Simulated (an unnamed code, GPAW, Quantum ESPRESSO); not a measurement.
## HfB2: valence-band photoemission

Wanted: projected DOS of HfB2, weighted into photoemission and X-ray emission spectra, at several levels of theory.

Main program and level: unnamed code, Quantum ESPRESSO 7.5 and GPAW 26.7.0; DFT, PBE, plane-wave PAW, default files, scalar-relativistic, in the first sound run; inputs show where later runs differ.

## 1. Starting point

The structure is hexagonal, space group P6/mmm (No. 191). The conventional cell has a = 3.140 Å, b = 3.140 Å, c = 3.480 Å, α = 90.00°, β = 90.00°, γ = 120.00°. Nearest to Hf lie 12 B at 2.51 Å. B has 3 B at 1.81 Å and 6 Hf at 2.51 Å nearest. Farther neighbours are not listed.

## 2. Self-consistent run, DOS and bands

First the ground state, then the DOS by atom and shell, which the cross sections turn into spectra. The DOS is taken on a denser mesh than the density.

input.yaml

```yaml
crystal:
  lattice:
    - [3.14, 0.0, 0.0]
    - [-1.57, 2.7193197679, 0.0]
    - [0.0, 0.0, 3.48]
  atoms:
    - { symbol: Hf, position: [0.0, 0.0, 0.0] }
    - { symbol: B, position: [0.6666666667, 0.3333333333, 0.5] }
    - { symbol: B, position: [0.3333333333, 0.6666666667, 0.5] }
kpoints:
  mp_grid: { grid: [12, 12, 10] }
  band_path:
    path:
      - [[0.0, 0.0, 0.0], [0.5, 0.0, 0.0], [0.333333, 0.333333, 0.0], [0.0, 0.0, 0.0], [0.0, 0.0, 0.5], [0.5, 0.0, 0.5], [0.333333, 0.333333, 0.5], [0.0, 0.0, 0.5]]
      - [[0.5, 0.0, 0.5], [0.5, 0.0, 0.0]]
      - [[0.333333, 0.333333, 0.5], [0.333333, 0.333333, 0.0]]
    npoints: 10
scf:
  occupations: { method: fermi_dirac, width: 0.05 }
  n_extra_bands: 10
hamiltonian:
  xc: pbe
  pseudopotentials: { kind: paw }
output:
  forces: true
  stress: true
  dos:
    projected: true
    de: 0.05
    e_range: [-30, 12]
    nscf_kmesh: { grid: [24, 24, 18] }
  fatbands: true
```

Launch:

```sh
$ dft run input.yaml --threads 4 --pin off --max-ram 8192MiB --backend cpu --events-out ev --progress --plain --runs-dir out
```

Numbers of over 12 decimals in the logs are rounded to 6 here.

Log:

```text
scf.n_extra_bands = 10 over 16 filled bands (N_el = 32.0): the run solves 26 bands
Engine: dft, x86_64-unknown-linux-gnu
Pseudopotentials: kind: paw
Pseudopotential: Hf, paw, valence charge 26, recommended cutoff 420 eV (normal), Hf.paw
Pseudopotential: B, paw, valence charge 3, recommended cutoff 420 eV (normal), B.paw
Functional definition: PBE
  parameter kappa = 0.804
  parameter beta = 0.066725
  exchange = pbe_x(kappa = kappa, mu = beta*pi^2/3)
  correlation = pbe_c(beta = beta)
Crystal: 3 atoms, lattice volume = 29.715 Å³
Basis set: ecut = 420 eV, 563 PW (Γ), exchange–correlation on 48×48×48 points (8 copies of the dense FFT grid, shifted against one another)
Bands: 26, of which v1, the nominal top of the filled ones, is band 16 counted from 1 (15 counted from 0)
Symmetry: 24 space group operations
Space group: P6/mmm (ITA 191), of the structure as read, at distance tolerance 3.1e-5 Å
k-points: 114 of 1440
Non-local potential: Hf, projectors of the file, l = 0: 3, l = 1: 2, l = 2: 2, l = 3: 3
Non-local potential: B, projectors of the file, l = 0: 2, l = 1: 2, l = 2: 1
PAW form: soft (Blöchl's): semilocal exchange-correlation on the pseudo side does not see the compensation charge
PAW one-centre angular grid: Hf, 590 points (default); XC on 64 Gauss nodes
PAW one-centre angular grid: B, 110 points (default); XC on 64 Gauss nodes
Initial density: superposition of atomic densities (neutral atoms: chi_scale 0, normalization atom), corrected by the library's trained network
Initial wavefunctions: pseudopotential atomic-orbital guess
Functional: x = pbe(κ = 0.804, μ = 0.219515), c = pbe(β = 0.066725)
SCF iter   1: F=—  HF=-16036.217447 eV  |F-HF|=—  |Δ(HF+E_count)|=         —  Δρ=1.67e-3  dr2=1.19e-3  ethr=1.77e-3  ⟨swp⟩=5.1  Hψ=11817  notcnv=0  defer=81
preconditioner: auto → none  [insulator: Δε(μ)=0.176 eV  Ē_g=21.461 eV  σ=0.050 eV  W_gap=0.51  n_scr=8 (ndim 8)  ℏωp=37.3 eV  f_vac=0.000  D(μ)=0.34/eV (n_scr^D=0)  ε∞_Penn≈4.0]
SCF iter   2: F=—  HF=-16036.216845 eV  |F-HF|=—  |Δ(HF+E_count)|=   6.02e-4  Δρ=6.77e-4  dr2=1.72e-4  ethr=3.72e-6  ⟨swp⟩=2.5  Hψ=5212  notcnv=0  defer=178
SCF iter   3: F=—  HF=-16036.216797 eV  |F-HF|=—  |Δ(HF+E_count)|=   4.84e-5  Δρ=2.07e-4  dr2=9.12e-6  ethr=5.37e-7  ⟨swp⟩=2.3  Hψ=4007  notcnv=0  defer=178
SCF iter   4: F=—  HF=-16036.216810 eV  |F-HF|=—  |Δ(HF+E_count)|=   1.32e-5  Δρ=6.68e-5  dr2=1.32e-6  ethr=2.85e-8  ⟨swp⟩=2.0  Hψ=4475  notcnv=0  defer=178
iter 5 did not close the SCF: its close was put off for the readings that it lacked (scf_convergence_deferred on its scf_iter line)
SCF iter   5: F=-16036.216810 eV  HF=-16036.216810 eV  |F-HF|=6.74e-9  |Δ(HF+E_count)|=   2.95e-7  Δρ=1.70e-5  dr2=4.10e-8  ethr=4.14e-9  ⟨swp⟩=2.0  Hψ=4256  notcnv=0  defer=178
SCF iter   6: F=-16036.216810 eV  HF=-16036.216810 eV  |F-HF|=9.57e-10  |Δ(HF+E_count)|=   1.17e-8  Δρ=1.06e-6  dr2=3.04e-10  ethr=1.28e-10  ⟨swp⟩=5.8  Hψ=11663  notcnv=0
SCF 1 converged in 6 iterations: F = -16036.216810 eV  dr2 = 3.04e-10
  greatest PAW one-centre occupation: 0.998 electrons in one spin orbital (limit 2), on the Hf atom at site 0 (counted from 0), in its partial waves of l = 0
NSCF: frozen V_eff on 93 k-points
NSCF: frozen V_eff on 610 k-points
SCF converged after 6 iterations
Free energy (F): -16036.216810 eV
Harris-Foulkes:  -16036.216810 eV  (|F-HF|=9.57e-10)
Internal energy: -16036.214074 eV  (E = F + TS)
E sigma→0 (E₀):  -16036.215442 eV
Entropy (-TS):   -0.002736 eV (-0.912 meV/atom)
Fermi energy:    20.653729 eV
--- Per-component energies (eV) ---
  E_band       = 128.569183
  E_kinetic    = 525.979563
  E_local      = -5276.201631  (includes V_loc(G=0)·N_el)
  E_nonlocal   = -1221.815631
  E_hartree    = 2515.305239
  E_xc         = -367.037490
  E_vxc        = -346.333956  (∫ρ·V_xc dr)
  E_paw        = -7085.441548  (= ΣΔE_a)
  E_vpaw       = 1416.330732  (= ΣTr[D̂ρ^β])
  E_aug_tail   = -0.000008  (compensation charges beyond the density's cutoff)
  E_ewald      = -5127.002568
  E_smearing   = -0.002736  (= −TS)
  E_closure    = 0.000000  (closes the sum)
  Σ components = -16036.216810   (vs F -16036.216810, Δ=0.00e0)
--- Forces (eV/Å), atoms counted from 1 ---
  atom   1  Hf     0.00000000    -0.00000000     0.00000000
  atom   2  B      0.00000000     0.00000000     0.00000000
  atom   3  B     -0.00000000    -0.00000000     0.00000000
  max |Σ_I F_I| component: 1.85e-17 eV/Å
--- Stress (GPa, compression-positive) ---
        1.346422       0.000000       0.000000
       -0.000000       1.346422       0.000000
        0.000000       0.000000       1.361738
  P = ⅓ Tr σ = 1.3515 GPa (13.515 kbar)
--- Band table (eV; the first three rows and the last of 114) ---
  k-point 0: bands = [... 12 lower, 17.4977, 17.5985, 17.5985, 17.7696, 24.5129, 24.5129, 25.1419, 25.1419, ... 6 higher]
  k-point 1: bands = [... 12 lower, 16.3450, 17.7013, 17.7013, 18.8673, 23.4842, 23.4842, 24.8041, 24.8041, ... 6 higher]
  k-point 2: bands = [... 12 lower, 15.0309, 18.0029, 18.0029, 20.0639, 22.3518, 22.3518, 23.9588, 23.9588, ... 6 higher]
  k-point 113: bands = [... 12 lower, 11.4057, 15.0078, 17.3397, 17.3397, 24.9612, 25.9238, 27.4140, 27.4140, ... 6 higher]
```

Wall time 5.2 s (4 threads of AMD EPYC 7B13 (Zen 3), shared host); peak memory 0.54 GiB.

Numbers from this step:

- free energy: -16036.2168 eV
- energy at zero smearing: -16036.2154 eV
- smearing term TS: 0.002736 eV
- Fermi energy: 20.65 eV
- symmetry operations: 24
- pressure: 1.352 GPa
- zero of energy: Fermi level
- share of occupied states in no projected shell: 0.0011 of the occupied states in the window
- DOS at the Fermi level: 0.2638 states/eV/cell

Electronic bands along the path, in eV, zero at the Fermi level; # counts the bands kept:

```
    point     #9    #10    #11    #12    #13   #14   #15   #16
        Γ  -3.08  -2.98  -2.98  -2.81   3.93  3.93  4.56  4.56
  halfway  -5.64  -3.63  -3.13  -2.34   2.04  3.23  3.68  3.86
        M  -9.06  -4.21  -3.46  -2.94   2.09  2.64  5.48  5.62
  halfway  -8.88  -5.64  -3.81  -0.81  -0.62  3.32  4.87  6.04
        K  -8.32  -7.81  -2.65  -2.65   1.66  1.66  3.37  9.31
  halfway  -5.86  -4.29  -3.70  -1.39   1.51  1.53  4.33  6.07
        Γ  -3.08  -2.98  -2.98  -2.81   3.93  3.93  4.56  4.56
  halfway  -6.20  -2.36  -2.36   0.08   1.31  1.31  2.87  2.87
        A  -8.43  -1.22  -1.22   0.23   0.23  0.91  0.91  2.14
  halfway  -6.68  -5.12  -3.90  -1.80   2.68  2.77  3.12  4.38
        L  -7.53  -5.05  -4.79  -2.75   3.96  4.07  6.15  7.10
  halfway  -8.02  -5.35  -4.14  -2.94   4.26  5.30  6.42  6.67
        H  -9.17  -5.57  -3.24  -3.24   4.38  5.34  6.83  6.83
  halfway  -6.14  -5.67  -4.43  -2.20   2.91  3.79  3.83  4.50
        A  -8.43  -1.22  -1.22   0.23   0.23  0.91  0.91  2.14
jump to L  -7.53  -5.05  -4.79  -2.75   3.96  4.07  6.15  7.10
  halfway  -8.93  -4.37  -3.39  -3.36   1.33  4.61  5.87  6.69
        M  -9.06  -4.21  -3.46  -2.94   2.09  2.64  5.48  5.62
jump to H  -9.17  -5.57  -3.24  -3.24   4.38  5.34  6.83  6.83
  halfway  -8.76  -6.81  -3.06  -3.06   3.82  3.82  4.02  7.12
        K  -8.32  -7.81  -2.65  -2.65   1.66  1.66  3.37  9.31
```

Of the projections kept (Hf s, Hf d, Hf f, B s, B p, not projected), the largest for each band there; the rest of the weight can lie on other orbitals:

```
point         #9        #10        #11        #12        #13        #14        #15        #16
    Γ  Hf d 0.86   B p 0.64   B p 0.64   B p 0.95  Hf d 1.00  Hf d 1.00  Hf d 0.64  Hf d 0.64
    M   B s 0.58  Hf d 0.51   B p 0.97  Hf d 0.87   B p 0.94  Hf d 0.98  Hf d 0.62  Hf d 0.91
    K   B p 0.41   B p 0.73  Hf d 0.53  Hf d 0.53  Hf d 0.75  Hf d 0.75  Hf d 0.79   B p 0.52
    Γ  Hf d 0.86   B p 0.64   B p 0.64   B p 0.95  Hf d 1.00  Hf d 1.00  Hf d 0.64  Hf d 0.64
    A   B p 0.61   B p 0.99   B p 0.99  Hf d 0.69  Hf d 0.69  Hf d 0.99  Hf d 0.99  Hf d 0.84
    L   B p 0.69   B p 0.72  Hf d 0.60   B p 0.92   B s 0.63  Hf d 0.80  Hf d 1.00  Hf d 0.56
```

The DOS has structure finer than the step of the table below, so its rows give means over 1 eV, whole bins alone (the curve runs from -15.3 to 11.9 eV). Peaks (eV: height): total -11.8: 112; Hf 4f -11.8: 111; B 2p -3.8: 1.94, -3.0: 1.09, 7.5: 0.600, 10.9: 0.649; Hf 5d -3.8: 0.914, -3.0: 0.649, 4.4: 1.15, 6.4: 0.862; B 2s -11.9: 0.394, -10.4: 0.325, 6.5: 0.313, 7.4: 0.392.

* holds the states left over by the projection beside any projected weight of its own. DOS against E, zero at the Fermi level; means over each step; values in states/eV/cell:

```
E (eV)   total    Hf 4f    B 2p    Hf 5d     B 2s    Hf 6s   Hf 6p*
   -14  0.0196        0  7.1e-4   3.8e-4  0.00956  0.00883   1.0e-4
   -13   0.181  0.00193  0.0237  0.00607   0.0868   0.0584  0.00350
   -12    14.3     13.9   0.108   0.0396    0.195   0.0616   0.0154
   -11   0.707   0.0485   0.176    0.124    0.291   0.0409   0.0266
   -10   0.656   0.0126   0.210    0.170    0.229   0.0195   0.0143
    -9   0.320  0.00482   0.136   0.0597    0.104  0.00729  0.00885
    -8   0.658  0.00679   0.332    0.123    0.162   0.0182   0.0157
    -7   0.635  0.00422   0.360    0.123    0.104   0.0308   0.0122
    -6   0.797  0.00330   0.516    0.155   0.0688   0.0384   0.0163
    -5    1.14  0.00366   0.768    0.251   0.0585   0.0344   0.0211
    -4    1.85  0.00435    1.20    0.529   0.0368   0.0336   0.0420
    -3    1.41  0.00265   0.815    0.537   0.0128  0.00511   0.0336
    -2   0.834  0.00195   0.275    0.535  0.00429   0.0101  0.00898
    -1   0.395   9.4e-4   0.103    0.281  0.00126  0.00463  0.00433
     0   0.264   5.5e-4  0.0707    0.186   6.6e-4  0.00189  0.00404
     1   0.727  0.00146   0.223    0.464   0.0157  0.00549   0.0168
     2    1.07  0.00179   0.302    0.663   0.0584   0.0147   0.0330
     3    1.17  0.00117   0.250    0.800   0.0611   0.0192   0.0415
     4    1.52  0.00112   0.313    0.996    0.106   0.0447   0.0624
     5    1.72   9.9e-4   0.318     1.04    0.194   0.0805   0.0839
     6    1.70   9.2e-4   0.418    0.839    0.242    0.113   0.0876
     7    1.84   8.6e-4   0.559    0.664    0.318    0.175    0.124
     8    1.55   6.1e-4   0.521    0.390    0.333    0.155    0.146
     9    1.30   4.7e-4   0.493    0.287    0.246    0.111    0.165
    10    1.28   3.8e-4   0.456    0.189    0.234    0.146    0.253
    11    1.45   3.4e-4   0.511    0.173    0.210    0.196    0.361
```

This run's widths, added to any smearing of the DOS itself: Gaussian 0.15 eV, Lorentzian 0.2 eV. The intensity by binding energy, zero at the Fermi level; values in % of the maximum within 13 eV:

```
binding energy (eV)  21.2 eV  40.8 eV   250 eV  1486.7 eV  8047.8 eV
                 -1    0.804    0.331  0.00883     0.0123     0.0409
                  0     6.72     2.77   0.0125     0.0489      0.332
                  1     23.6     9.72   0.0211      0.151       1.16
                  2     46.5     18.9   0.0335      0.272       2.14
                  3     74.8     28.2   0.0507      0.300       2.34
                  4     83.8     31.0   0.0698      0.300       2.36
                  5     47.2     17.6   0.0700      0.170       1.21
                  6     29.5     11.3   0.0751      0.130      0.805
                  7     25.1     10.2    0.105      0.145      0.748
                  8     25.1     10.9    0.159      0.191      0.762
                  9     11.9     5.76    0.219      0.229      0.509
                 10     24.2     12.3    0.523      0.564       1.29
                 11        -     13.5     2.38       2.40       3.09
                 12        -     40.3     36.1       36.1       36.4
                 13        -     3.27    0.978      0.973       1.27
                 14        -    0.573    0.285      0.285      0.318
                 15        -    0.252    0.134      0.134      0.144
```

Maxima picked by a test of local sharpness, so broad peaks and shoulders can be missing; peaks within 0.45 eV of a curve's cut are left out. Valence peaks, by row:

```
photon energy (eV)  binding energy (eV)  height (% of the maximum within 13 eV)  main shell  its share (%)
              21.2                10.35                                   28.29       Hf 5d          46.46
              21.2                  7.7                                   25.58        B 2p          54.45
              21.2                  6.3                                   31.33        B 2p          60.15
              21.2                  3.8                                     100        B 2p          55.56
              21.2                 2.95                                   75.51       Hf 5d          51.36
              40.8                 11.8                                     100       Hf 4f          91.71
              40.8                 10.4                                   15.04       Hf 5d          38.82
              40.8                 6.35                                   12.16        B 2p          48.23
              40.8                  3.8                                   37.02       Hf 5d          50.76
              40.8                 2.95                                   28.51       Hf 5d          59.07
               250                 11.8                                     100       Hf 4f          99.94
              1487                 11.8                                     100       Hf 4f          99.94
              8048                 11.8                                     100       Hf 4f          99.41
```

Shapes are the site's partial DOS without matrix elements, which overweights lines from ligand s bands. Table of intensity by emission energy less the core level's binding energy, zero at the Fermi level; read off at these points; values in % of the unpolarised maximum:

```
emission energy less the core level's binding energy (eV)  Hf L-beta5     B K  B K, E along x  B K, E along y  B K, E along z
                                                   -15.00        10.8  0.0664          0.0794          0.0794          0.0403
                                                   -14.50        12.4  0.0835           0.102           0.102          0.0473
                                                   -14.00        14.2   0.141           0.176           0.176          0.0709
                                                   -13.50        16.5   0.626           0.805           0.805           0.268
                                                   -13.00        19.2    1.89            2.47            2.47           0.715
                                                   -12.50        22.3    3.87            5.18            5.18            1.25
                                                   -12.00        25.8    8.81            11.5            11.5            3.35
                                                   -11.50        29.4    10.3            14.0            14.0            2.82
                                                   -11.00        32.9    13.3            19.5            19.5            1.01
                                                   -10.50        36.1    16.6            24.6            24.6           0.469
                                                   -10.00        38.8    16.0            23.9            23.9           0.282
                                                    -9.50        41.3    10.5            15.6            15.6           0.245
                                                    -9.00        43.9    9.94            14.7            14.7           0.405
                                                    -8.50        46.7    18.7            27.2            27.2            1.77
                                                    -8.00        50.0    24.9            34.0            34.0            6.79
                                                    -7.50        53.9    26.2            33.3            33.3            12.1
                                                    -7.00        58.5    26.8            30.9            30.9            18.6
                                                    -6.50        63.8    32.6            34.1            34.1            29.6
                                                    -6.00        69.8    35.6            40.2            40.2            26.3
                                                    -5.50        76.5    53.4            62.4            62.4            35.2
                                                    -5.00        83.4    56.1            64.2            64.2            40.0
                                                    -4.50        90.1    63.6            64.3            64.3            62.1
                                                    -4.00        95.6    91.8            66.6            66.6             142
                                                    -3.88        96.6    98.4            67.4            67.4             160
                                                    -3.78        97.4    99.6            66.9            66.9             165
                                                    -3.50        99.1    83.2            59.2            59.2             131
                                                    -3.08       100.0    68.1            44.8            44.8             115
                                                    -3.00        99.9    66.4            41.6            41.6             116
                                                    -2.50        97.7    35.8            21.7            21.7            64.1
                                                    -2.00        92.6    21.0            13.9            13.9            35.3
                                                    -1.50        84.9    13.9            8.64            8.64            24.3
                                                    -1.00        75.5    8.05            4.68            4.68            14.8
                                                    -0.50        65.4    3.78            2.01            2.01            7.24
                                                     0.00        55.5    1.97           0.999           0.999            3.25
                                                     0.50        46.5   0.323           0.208           0.208           0.470
                                                     1.00        38.7   0.171           0.130           0.130           0.249
```

Shapes are the site's partial DOS without matrix elements, which overweights lines from ligand s bands. Emission peaks, by row:

```
          line  energy (eV)  height (%)
    Hf L-beta5         -3.1         100
           B K        -10.3       17.11
           B K        -5.25       56.79
           B K         -3.8         100
B K, E along x        -10.3       25.49
B K, E along x         -7.8       34.39
B K, E along x        -5.25       65.87
B K, E along x        -3.85       67.43
B K, E along y        -10.3       25.49
B K, E along y         -7.8       34.39
B K, E along y        -5.25       65.87
B K, E along y        -3.85       67.43
B K, E along z        -6.35       31.31
B K, E along z         -3.8       165.6
B K, E along z           -3       116.8
```

The spectra weight each projected shell by its atomic cross section (Dirac–Hartree–Slater) and angular factor, for linear light with the analyser at 10° from the polarisation. Broadening, on top of any smearing of the DOS itself: a Gaussian of 0.15 eV and a Lorentzian of 0.2 eV plus 0 times the binding energy (full widths), Fermi edge at 300 K. Curves are cut 10 eV under the photon energy, above any shell that the free atom's threshold puts out of reach, or at the lower edge of the window: 10.8 eV at 21.2 eV, 15.3 eV at 40.8 eV, 15.3 eV at 250 eV, 15.3 eV at 1486.7 eV and 15.3 eV at 8047.8 eV. A star in tables and legends marks shells that hold the states left over by the projection (0.1 % of the filled ones), a stand-in for orbitals that the files don't project on. Dipole terms alone, which is rough above 3 keV; no background, satellites or final-state effects.

[end of part 1 of 8]

[Logs are printed without paths, hosts, clocks, repeated set-up lines and the standing remarks that a program may print on its own settings, such as how far it seeks lower states.]

[Hosts, paths, dates, database ids (printed as entryN), source tags and the programs' standing remarks are cut or masked in the printed files.]

[Maps of the electrostatic potential energy from the unnamed code leave out the sawtooth potential of an applied field or a dipole correction, so their vacuum need not be flat; work functions include it.]

[Peak lists hold at most the 14 tallest peaks of each spectrum; further lines can be left out.]
